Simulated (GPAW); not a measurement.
Planning a run of GPAW 26.7.0 on Mg2Si (Fm-3m). The input:

```python
import json
import numpy as np
from gpaw.mpi import world
from gpaw.response.g0w0 import G0W0

gw = G0W0('full.gpw',
    filename='gw',
    kpts=[0, 5],
    bands=(10, 14),
    ecut=90,
    nbands=124,
    integrate_gamma='WS',
    ppa=True,
    xc='rALDA',
    fxc_mode='GWG')
gw.calculate()
res = {mode: {k: v for k, v in r.items() if k != 'sigma_eskwn'}
       for mode, r in gw.all_results.items()}

if world.rank == 0:
    with open('result.json', 'w') as f:
        json.dump(res, f, default=lambda x: x.tolist())
```

```sh
mpirun -n 8 gpaw python run.py
```

The stored states that it reads are on a 4×4×4 mesh. Symmetry: Fm-3m, No. 225, cubic system. The conventional cell has a = 6.350 Å, b = 6.350 Å, c = 6.350 Å, α = 90.00°, β = 90.00°, γ = 90.00°. Nearest to Mg lie 4 Si at 2.75 Å. Nearest to Si lie 8 Mg at 2.75 Å. Farther neighbours are not listed.

Q: Estimate wall time and host memory on 8 MPI ranks of Intel Xeon Platinum 8259CL at 2.50GHz (Skylake/Cascade Lake), shared host.

It took 1.7 min; on shared hardware allow 52 s to 3.5 min. Peak host memory was 5.2 GiB.

The screening grows as filled bands × empty bands × pairs of k points, times the square of the screening basis for the matrix.

[Paths, hosts, dates, memory and timing lines, banners, echoed tables and standing remarks are left out of the program output.]

[Logs are printed without paths, hosts, clocks, repeated set-up lines and the standing remarks that a program may print on its own settings, such as how far it seeks lower states.]

[Runs of the session that timed out or met a known fault of the program may be left out.]

[Hosts, paths, dates, database ids (printed as entryN), source tags and the programs' standing remarks are cut or masked in the printed files.]
